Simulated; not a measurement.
## Bilayer CoSI: surface electronic structure

How far below the vacuum do the levels of bilayer CoSI lie, and where along the normal do they sit? Spin–orbit coupling is left out of the bands unless a step names it.

Method: DFT, LDA, plane-wave PAW, default files, scalar-relativistic.

This is a report of a sequence of runs, with most program output left out.

### Step 1. The starting structure

The structure is monoclinic, space group Cm (No. 8). The conventional cell has a = 6.150 Å, b = 3.549 Å, c = 6.117 Å, α = 90.00°, β = 103.67°, γ = 90.00°. Nearest to I lie 3 Co at 2.60 to 2.62 Å. Co has 3 S at 2.30 Å and 3 I at 2.60 to 2.62 Å nearest. Nearest to S lie 3 Co at 2.30 Å. Farther neighbours and most contacts between anions are not listed.

### Step 2. The crystal that the slab is cut from

The crystal itself, as given and without relaxation, is the reference for what the surface changes.

Contents of input.yaml:

```yaml
crystal:
  lattice:
    - [3.075188, -1.774254, 0.0]
    - [3.075188, 1.774254, 0.0]
    - [-1.445951, 0.0, 5.943419]
  atoms:
    - { symbol: I, position: [0.723982, 0.723982, 0.239971] }
    - { symbol: Co, position: [0.995938, 0.995938, 0.967992], spin: 2.0 }
    - { symbol: S, position: [0.288005, 0.288005, 0.792036] }
magnetization:
  spin_polarized: true
kpoints:
  mp_grid: { grid: [14, 14, 8] }
scf:
  occupations: { method: fermi_dirac, width: 0.05 }
  n_extra_bands: 12
hamiltonian:
  xc: lda
  pseudopotentials: { kind: paw }
output:
  forces: true
  stress: true
  efg: { contact_densities: true }
  dos:
    projected: true
    de: 0.05
    e_range: [-30, 12]
    nscf_kmesh: { grid: [18, 18, 10] }
```

The run is started by

```bash
$ dft run input.yaml --threads 4 --pin off --max-ram 12288MiB --backend cpu --events-out ev --progress --plain --runs-dir out
```

Wall time 58 s (4 threads of Intel Xeon 6975P-C (Granite Rapids), shared host); peak memory 1.8 GiB; 3.8 min of CPU time.

This step gave:

```
free energy                                    : -13288.5807 eV
energy at zero smearing                        : -13288.5728 eV
smearing term TS                               : 0.01589 eV
Fermi energy                                   : 9.304 eV
symmetry operations                            : 2
pressure                                       : -6.771 GPa
zero of energy                                 : Fermi level
share of occupied states in no projected shell : 0.0121 of the occupied states in the window
DOS at the Fermi level                         : 1.921 states/eV/cell
```

The DOS has structure finer than the step of the table below, so its rows give means over 1 eV, whole bins alone (the curve runs from -16.6 to 11.0 eV). Peaks (eV: height): total -12.4: 7.49, -3.7: 7.37, -1.2: 10.6, -0.6: 6.72; Co 3d -3.6: 3.10, -1.2: 9.53, -0.6: 4.67, 1.0: 2.43; I 5p -5.2: 2.03, -3.7: 1.55, -2.6: 1.29, -0.5: 1.25; S 3p -5.2: 1.79, -3.7: 2.63, -2.6: 1.64, 1.0: 1.67; S 3s -12.4: 6.41.

* holds the states left over by the projection beside any projected weight of its own. DOS against E, zero at the Fermi level; means over each step; 7 of 8 lines; values in states/eV/cell:

```
E (eV)   total    Co 3d     I 5p     S 3p     S 3s    Co 4s   Co 4p*
   -16       0        0        0        0        0        0        0
   -15   0.387   4.3e-4  0.00751  0.00556   0.0324   0.0748   2.2e-4
   -14    1.07  0.00751   0.0287   0.0142   0.0761   0.0848  0.00116
   -13    1.66   0.0405   0.0203   0.0124    0.852   0.0708  0.00185
   -12   0.884   0.0392  0.00811  0.00623    0.750   0.0225  0.00123
   -11       0        0        0        0        0        0        0
   -10       0        0        0        0        0        0        0
    -9       0        0        0        0        0        0        0
    -8       0        0        0        0        0        0        0
    -7   0.103  0.00601   0.0669   0.0149  0.00187   0.0124   8.2e-4
    -6    1.22   0.0814    0.762    0.202   0.0260    0.119   0.0127
    -5    2.47    0.277     1.12    0.836   0.0475    0.110   0.0343
    -4    3.22     1.13    0.849     1.14  0.00950   0.0361   0.0463
    -3    3.03    0.888    0.937     1.09   0.0233   0.0283   0.0544
    -2    1.95    0.914    0.529    0.446   0.0128  0.00727   0.0350
    -1    5.10     4.06    0.475    0.413   0.0157   0.0411   0.0813
     0    2.03     1.08    0.343    0.509   0.0251  0.00872   0.0532
     1    2.85     1.27    0.575    0.885   0.0206  0.00972   0.0693
     2  0.0393   0.0154  0.00797   0.0154   1.7e-5   5.5e-6   4.7e-4
     3  0.0319   9.7e-4  0.00231  0.00271   5.1e-4   0.0124   0.0128
     4   0.513   0.0123   0.0351   0.0401  0.00647    0.168    0.248
     5    1.18   0.0176   0.0658   0.0753   0.0148    0.271    0.728
     6    1.92   0.0263   0.0389   0.0535   0.0245    0.199     1.57
     7    2.45   0.0274   0.0289   0.0509   0.0190    0.163     2.15
     8    2.32   0.0174   0.0174   0.0411  0.00685   0.0922     2.14
     9    2.33   0.0139   0.0170   0.0391  0.00822   0.0987     2.15
    10    2.27   0.0137   0.0159   0.0268  0.00731    0.111     2.09
```

This run's widths, added to any smearing of the DOS itself: Gaussian 0.2 eV, Lorentzian 0.1 eV. Table of intensity by binding energy, zero at the Fermi level; values in % of the maximum within 13 eV:

| binding energy (eV) | 21.2 eV | 40.8 eV | 900 eV | 1486.7 eV | 5414.7 eV |
| --- | --- | --- | --- | --- | --- |
| -1 | 0.567 | 0.435 | 0.501 | 0.471 | 0.249 |
| 0 | 13.7 | 9.13 | 10.8 | 10.1 | 5.04 |
| 1 | 54.4 | 82.5 | 83.4 | 66.7 | 19.6 |
| 2 | 34.2 | 17.6 | 22.4 | 23.5 | 15.8 |
| 3 | 55.1 | 15.3 | 24.8 | 30.4 | 25.4 |
| 4 | 47.6 | 15.1 | 23.0 | 26.7 | 20.5 |
| 5 | 66.0 | 12.0 | 25.4 | 36.5 | 36.9 |
| 6 | 37.8 | 5.74 | 13.5 | 22.3 | 25.7 |
| 7 | 1.52 | 0.303 | 0.621 | 0.935 | 1.01 |
| 8 | 0.407 | 0.116 | 0.220 | 0.306 | 0.311 |
| 9 | 0.220 | 0.0806 | 0.166 | 0.233 | 0.246 |
| 10 | 0.143 | 0.0742 | 0.183 | 0.269 | 0.301 |
| 11 | 0.101 | 0.109 | 0.334 | 0.516 | 0.587 |
| 12 | - | 0.782 | 2.60 | 4.02 | 4.18 |
| 13 | - | 3.46 | 13.7 | 22.2 | 26.7 |
| 14 | - | 1.67 | 13.1 | 23.9 | 41.1 |
| 15 | - | 0.742 | 5.64 | 10.2 | 17.3 |
| 16 | - | 0.0425 | 0.196 | 0.333 | 0.507 |

The spectra weight each projected shell by its atomic cross section (Dirac–Hartree–Slater) and angular factor, for linear light with the analyser at 30° from the polarisation. Broadening, on top of any smearing of the DOS itself: a Gaussian of 0.2 eV and a Lorentzian of 0.1 eV plus 0 times the binding energy (full widths), Fermi edge at 20 K. Curves are cut 10 eV under the photon energy, above any shell that the free atom's threshold puts out of reach, or at the lower edge of the window: 11.2 eV at 21.2 eV, 16.6 eV at 40.8 eV, 16.6 eV at 900 eV, 16.6 eV at 1486.7 eV and 16.6 eV at 5414.7 eV. Dipole terms alone, which is rough above 3 keV; no background, satellites or final-state effects.

How the area divides among the shells (%):

| shell | 21.2 eV | 40.8 eV | 900 eV | 1486.7 eV | 5414.7 eV |
| --- | --- | --- | --- | --- | --- |
| I 5s | 0.0 | 1.4 | 10.9 | 16.7 | 33.5 |
| I 5p | 57.8 | 12.6 | 20.4 | 31.3 | 42.5 |
| Co 4s | 0.1 | 0.5 | 1.3 | 1.9 | 2.7 |
| Co 3d | 13.5 | 74.9 | 44.2 | 25.8 | 3.0 |
| S 3s | 0.0 | 6.2 | 13.1 | 16.5 | 16.3 |
| S 3p | 28.5 | 4.4 | 9.9 | 7.6 | 1.9 |

The starting moments died away, so the state found is non-magnetic. At the Fermi level the DOS is 1.92 states/eV a cell, and on the broadened curves Co 3d holds 52 % of the total there.

### Step 3. Relaxing the atoms

System of this step: CoSI. The cell holds 6 atoms: 2 S, 2 Co and 2 I. Its edges and angles: a = 3.550 Å, b = 3.550 Å, c = 23.606 Å, α = 90.0°, β = 90.0°, γ = 60.0°. It derives from CoSI. How the cell was made: sheets cut from a layered crystal; 2 sheets. Regions: L1, 1 atom (1 S); L2, 1 atom (1 Co); L3, 1 atom (1 I); rest, 3 atoms (1 S, 1 Co and 1 I). Vacuum lies along c.

The cut or typed positions aren't at rest, and spectra shift with geometry, so the relaxation comes first. A dipole correction cancels the field between unlike faces. A dispersion term is on, which sets the spacing of the sheets. Its parameters are those fitted for PBE, a rough choice beside LDA, which binds strongly by itself.

Contents of input.yaml:

```yaml
crystal:
  lattice:
    - [3.550318083, 0.0, 0.0]
    - [1.776968663, 3.073620156, 0.0]
    - [0.0, 0.0, 23.6056843898]
  atoms:
    - { symbol: S, position: [0.192903524, 0.192903524, 0.682279917] }
    - { symbol: Co, position: [0.526337711, 0.526337711, 0.637977866], spin: 2.0 }
    - { symbol: I, position: [0.862235868, 0.862235868, 0.569499226] }
    - { symbol: S, position: [0.428003135, 0.428003134, 0.430500774] }
    - { symbol: Co, position: [0.761437322, 0.761437321, 0.386198723], spin: 2.0 }
    - { symbol: I, position: [0.097335478, 0.097335478, 0.317720083] }
magnetization:
  spin_polarized: true
kpoints:
  mp_grid: { grid: [12, 12, 1] }
scf:
  occupations: { method: fermi_dirac, width: 0.05 }
  n_extra_bands: 8
hamiltonian:
  xc: lda
  pseudopotentials: { kind: paw }
  dispersion: d3bj
output:
  forces: true
  write_potential: true
  volumetric_format: []
efield:
  axis: 3
  dipole_correction: true
relax:
  f_tol: 0.03
  max_steps: 45
```

The job ended after 3.3 min (4 threads; peak memory 1.2 GiB).

Relaxation path:

| step | energy less that of the first step (eV) | largest force component (eV/Å) |
| --- | --- | --- |
| 1 | 0.0000 | 0.8033 |
| 2 | -0.1599 | 0.2126 |
| 3 | -0.2654 | 0.1375 |
| 4 | -0.2515 | 0.3098 |
| 5 | -0.2801 | 0.1249 |
| 6 | -0.2885 | 0.0731 |
| 7 | -0.3097 | 0.1345 |
| 8 | -0.3642 | 0.1913 |
| 9 | -0.4283 | 0.1954 |
| 10 | -0.4434 | 0.1152 |
| 11 | -0.4509 | 0.0123 |
| 12 | -0.4509 | 0.0122 |

Relaxation step 4 was tried and not accepted.

The run keeps the 2 symmetry operations that it works with, so distortions that break them were not tested.

The atoms that moved most (Å):

```
atom      dx      dy      dz  length
  S1   0.637   0.368  -0.658   0.987
  I6  -0.642  -0.370   0.651   0.986
 Co2   0.637   0.367  -0.619   0.961
 Co5  -0.628  -0.362   0.561   0.916
  S4  -0.627  -0.361   0.480   0.868
  I3   0.622   0.359  -0.415   0.829
```

The relaxed structure:

```xyz
6
Lattice="3.5503 0.0000 0.0000 1.7770 3.0736 0.0000 0.0000 0.0000 23.6057" Properties=species:S:1:pos:R:3
S     1.6651    0.9607   15.4480
Co    3.4408    1.9852   14.4406
I     5.2152    3.0089   13.0287
S     1.6535    0.9540   10.6422
Co    3.4288    1.9783    9.6776
I    -0.1234   -0.0712    8.1507
```

Numbers from this step:

```yaml
free_energy: -26579.1680 eV
energy_at_zero_smearing: -26579.1554 eV
smearing_term_ts: 0.02517 eV
fermi_energy: 2.266 eV
work_function_upper_face: 5.984 eV
work_function_lower_face: 4.138 eV
```

Moves this large partly reflect the lattice, which isn't this functional's own: the parent crystal stands at -6.8 GPa.

### Step 4. Layer-resolved bands, DOS and potential

The main run: bands along the zone's path, each state's share in the top and middle regions, the DOS and the planar potential.

Contents of input.yaml:

```yaml
crystal:
  lattice:
    - [3.5503180832, -1.0e-10, 0.0]
    - [1.776968663, 3.0736201558, 0.0]
    - [0.0, 0.0, 23.6056843898]
  atoms:
    - { symbol: S, position: [0.3125593743, 0.3125593743, 0.6544174509] }
    - { symbol: Co, position: [0.6458792361, 0.6458792361, 0.6117407315], spin: 2.0 }
    - { symbol: I, position: [0.9789558524, 0.9789558524, 0.5519298721] }
    - { symbol: S, position: [0.3103895841, 0.3103895841, 0.4508334043] }
    - { symbol: Co, position: [0.643636737, 0.643636737, 0.4099689634], spin: 2.0 }
    - { symbol: I, position: [-0.0231677469, -0.0231677469, 0.3452861668] }
magnetization:
  spin_polarized: true
kpoints:
  mp_grid: { grid: [12, 12, 1] }
scf:
  occupations: { method: fermi_dirac, width: 0.05 }
  n_extra_bands: 8
hamiltonian:
  xc: lda
  pseudopotentials: { kind: paw }
output:
  forces: true
  write_potential: true
  volumetric_format: []
  efg: { contact_densities: true }
  dos:
    projected: true
    de: 0.05
    e_range: [-30, 12]
    method: { smearing: { sigma: 0.15, scheme: gaussian } }
  eigenstates:
    kpoints:
      - [-0.33333333, 0.33333333, 0.0]
      - [-0.36666667, 0.31666667, 0.0]
      - [-0.4, 0.3, 0.0]
      - [-0.43333333, 0.28333333, 0.0]
      - [-0.46666667, 0.26666667, 0.0]
      - [0.5, 0.25, 0.0]
      # [... 40 more points ...]
      - [-0.36666667, 0.26666667, 0.0]
      - [-0.35, 0.3, 0.0]
    e_range: [-8.0, 4.0]
    unfold:
      supercell_matrix: [[1, 0, 0], [0, 1, 0], [0, 0, 1]]
      layers:
        axis: 3
        edges: [0.175835, 0.41925, 0.42727, 0.572434, 0.581835, 0.823868]
efield:
  axis: 3
  dipole_correction: true
```

Run time: 33 s. Hardware: 4 threads; peak memory 1.2 GiB.

This step gave:

| Item | Value |
| --- | --- |
| free energy | -26577.1391 eV |
| energy at zero smearing | -26577.1265 eV |
| share of occupied states in no projected shell | 0.014 of the occupied states in the window |
| DOS at the Fermi level | 2.965 states/eV/cell |

A(k,E), total, spin up over k along the path and E. Zero: Fermi level.

Values in eV⁻¹, 12 rows by 16 columns, each cell a mean:
```
1.36 1.67 1.74 1.78 2.70 3.25 2.88 3.17 2.92 2.43 2.27 2.29 2.32 2.22 1.80 1.37
2.07 2.02 2.60 2.91 2.37 2.10 1.47 1.72 2.11 2.18 2.12 2.11 2.10 2.23 1.92 2.06
2.35 2.42 2.22 2.64 2.81 2.29 2.43 2.30 2.77 2.52 1.91 1.29 0.81 1.18 2.25 2.35
4.75 4.45 4.21 4.02 4.00 4.21 4.73 4.47 3.84 4.38 4.92 5.17 5.46 4.96 4.49 4.75
1.70 1.90 2.38 2.58 2.52 3.91 4.75 4.62 3.21 2.37 1.93 1.62 1.52 1.83 1.90 1.71
1.79 2.33 2.26 2.20 2.97 2.92 1.55 2.01 3.19 2.85 2.78 2.43 2.42 2.27 2.16 1.80
3.22 2.78 2.60 2.36 2.15 0.65 0.57 0.57 1.40 2.28 2.84 4.07 4.43 3.72 3.21 3.23
2.26 2.12 2.38 3.17 3.43 3.88 4.01 3.98 3.59 3.16 2.91 2.67 2.62 2.89 2.00 2.24
1.41 2.13 2.30 2.37 1.74 1.67 1.64 1.65 1.69 2.00 1.48 1.25 1.28 1.78 2.51 1.42
2.69 2.11 2.40 1.98 1.29 0.48 0.31 0.36 0.88 1.62 1.68 1.23 0.81 0.91 1.86 2.76
2.84 2.73 1.81 0.95 0.92 1.04 1.06 1.06 1.00 0.97 1.82 1.38 1.02 1.04 1.57 2.71
0.42 0.36 0.19 0.12 0.11 0.12 0.14 0.13 0.11 0.12 0.25 1.30 1.94 1.87 1.25 0.47
```
Columns: k along the path (Å⁻¹) from 0 to 2.79; rows upwards: E (eV) from -7.7 to 1.61.

A(k,E), total, spin dn over k along the path and E. Zero: Fermi level.

Ten even steps from '_' (0.08 eV⁻¹) to '@' (6.31 eV⁻¹), each cell a mean:
```
::::::::::::::::--==++++++++==--::--::::------------::::::::
..::::----::--==++++++--::--++**++==========----------::::..
====------==++==----::......::::----::::------====------====
......::--------====--::::::----------::::::......::--......
----==------==++==--------------==------::..______..::------
++==============++++++******++++**##**======------========++
%%########********++**######**++++**##@@@@@@@@@@@@########%%
********++++++++++++++##%%##++++++==----==++++**************
........::--------==##%%##%%%%++--------::..................
::----------::::==##**::::::++##**++==::::--------------::::
::::--==------======::::::::::==----==++++======--------::::
##**++++====--::==..__________..------++**####****++++++**##
::::::--------==::..............::==------==**##**++==----::
====------==++++++++++++**++++++++++++++++++++++++==----====
::::::::========++++**********++++==::::::......::==--..::::
::::--==--::----::::::--::--::::::----........::::--++--::::
..::------==--..::::..______..::::..--==::::........::==::..
====--::------::..______________..::::..::....____....::++==
++==--++==--::::::::....__......::::----....::::::::::::--++
======--::..________............______::--::..____....::====
......__________________________________..----------==--....
____________________________________________::::::..________
```
Columns: k along the path (Å⁻¹) from 0 to 2.79; rows upwards: E (eV) from -7.7 to 1.61.

A(k,E), top over k along the path and E. Zero: Fermi level.

Ten even steps from '0' (0.05 eV⁻¹) to '9' (6.67 eV⁻¹), each cell a mean:
```
222222223443334322233333433222
112223334321112433333333223211
433222322110001122111111112234
111122223321112333211000001111
233334443334443333332100011222
443334444444443445544443455444
777765554333333334578999977777
333333333335764333222333444333
111123211355455422222111111111
333321113431112333211222223333
223322332211111221234444333322
554333222000000022234555544455
122222331000000013322233333321
222222444456665443443322211122
111122223443334432111000011111
222111122111111122100011112222
001121100000000000111111101100
111111000000000000001000000111
111111111000000011110011111111
111100000000000000001000000011
000000000000000000000100011000
000000000000000000000000000000
```
Columns: k along the path (Å⁻¹) from 0 to 2.79; rows upwards: E (eV) from -7.7 to 1.61.

A(k,E), middle over k along the path and E. Zero: Fermi level.

Ten even steps from '_' (0.05 eV⁻¹) to '@' (2.97 eV⁻¹), each cell a mean:
```
..::::::..::::::--====++++++==----------------------::::::..
....::::--::::==++++++==--==++##++++==----------::::--::....
====------==++==------::::::--::--::::::::::--------::----==
____....::::::--==============--::::::::......__....::..____
..........::--==--::::------::::--::::....__________........
::::::::::------==++**%%@@%%**++++++==--::::......::::::::::
--------------====++**@@@@@@##++====++++++++++++==--::::----
------::::--========++++++++++====----::::::::::::::::------
______..::----::::--**++==++**==----::::::............______
....::::----::::==****::..::++**++++==::::----------::::....
::--======--======++....::....==----==++++==--------------::
@@%%##**++++--::++..__________..==----++**##**********##%%@@
::::::--------==::..__________..::====--==++**##**++==----::
========--==****++++++++++++++++++++####%%%%@@@@%%++========
--::::--++++++++++****######******==--------::::==##==::::--
::::--++==--====--::----::----::::==--......::::::==##==::::
..::------++++::--::..______..::--::--==--::........--**::..
**##++--++**++==::______________..====::::::........::==####
%%####@@@@##++==----::......::::--==**##--::----------==**%%
@@@@%%**==....____..::::--::::....__..==##==........::++%%@@
::::::..________________________________::**##****####**--::
__________________________________________..--====--..______
```
Columns: k along the path (Å⁻¹) from 0 to 2.79; rows upwards: E (eV) from -7.7 to 1.61.

(Part 1 of 3 ends here.)

[Logs are printed without paths, hosts, clocks, repeated set-up lines and the standing remarks that a program may print on its own settings, such as how far it seeks lower states.]

[Hosts, paths, dates, database ids (printed as entryN), source tags and the programs' standing remarks are cut or masked in the printed files.]

[Maps of the electrostatic potential energy from the program leave out the sawtooth potential of an applied field or a dipole correction, so their vacuum need not be flat; work functions include it.]
